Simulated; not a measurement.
## BN (P6_3/mmc): energy less the reference against volume, fitted and tested on a withheld row

The database entry behind the starting cell differs from later determinations by our own check (about 0.3 % short, minor phase), so it need not match the best structure at ambient conditions.

System: BN (P6_3/mmc), 2 B and 2 N in the cell. From the study “Phonons of BN (P6_3/mmc) against volume”.

Method: DFT PBE+D3(BJ), scalar-relativistic, plane waves, PAW; PAW set soft_1. Settings shared by all rows: cutoff 420 eV, 12×12×4 k-mesh. Only the zone centre was solved, so an instability at another wavevector cannot show here.

Each row is one cell with its response, relaxed at fixed volume as far as symmetry leaves anything free; energies are extrapolated to zero smearing, and E0 is that at rest; the axis is the Cartesian z axis of the cell; shape and atoms are relaxed in each cell where symmetry leaves them free.

Results; the value marked ? is withheld:

```tsv
volume (Å³/atom)	energy less the reference (meV/atom)
8.0932	11.50
8.2731	6.81
8.4529	3.52
8.6328	1.44
8.8126	?
8.9025	0.07
8.9925	0.00
9.1723	0.27
9.3522	1.06
9.532	2.19
```

**Question.** What energy less the reference should the row at volume = 8.8126 Å³/atom hold? Fit a suitable law to the other rows.

**Law.** Energy against volume follows the Birch–Murnaghan form, which is a polynomial in the Eulerian strain: third order, a cubic in t = (V/8.9025)^(−2/3) − 1. In symbols, E = c0 + c1 t + c2 t² + c3 t³, with energy less the reference in meV/atom.

**Fit.** Least squares on 9 rows gives c0 = 0.072808, c1 = 24.4644, c2 = 1888.06 and c3 = 6032.02.

```tsv
volume (Å³/atom)	t	computed	fit	computed − fit
8.0932	0.065601	11.50	11.506	-0.006
8.2731	0.050096	6.81	6.795	0.015
8.4529	0.035152	3.52	3.528	-0.008
8.6328	0.020721	1.44	1.444	-0.004
8.9025	0	0.07	0.073	-0.003
8.9925	-0.0066834	0.00	-0.008	0.008
9.1723	-0.019707	0.27	0.278	-0.008
9.3522	-0.032319	1.06	1.051	0.009
9.532	-0.044527	2.19	2.194	-0.004
```

The slope vanishes at t = -0.006693, so the minimum lies at V = 8.9025 × (1 + t)^(−3/2) = 8.993 Å³/atom. There B = V d²E/dV² = (4/9)(1 + t)² (d²E/dt²) / V = 27.6 GPa.

**Prediction.** At volume = 8.8126 Å³/atom, t = 0.0067894, so the law predicts 0.328 meV/atom. The computed value is 0.33 meV/atom, within one unit of its last digit of the prediction. The row lies between fitted rows, so this is an interpolation. The miss is of the size of the rounding of the printed values.

Measured cost of this study's runs, whether or not they are used above (PBE+D3(BJ), BN, 4 atoms, k-mesh 12×12×4, cutoff 420 eV), all on 4 threads of Intel Xeon Platinum 8259CL at 2.50GHz (Skylake/Cascade Lake), shared host:

| run | runs | wall time |
| --- | --- | --- |
| cell relaxation | 11 | 2.1 to 5.3 s each |
| DFPT phonons and Raman tensors | 1 | 1.9 min |
| DFPT phonons | 9 | 12 to 27 s each |

[Logs are printed without paths, hosts, clocks, repeated set-up lines and the standing remarks that a program may print on its own settings, such as how far it seeks lower states.]

[Hosts, paths, dates, database ids (printed as entryN), source tags and the programs' standing remarks are cut or masked in the printed files.]
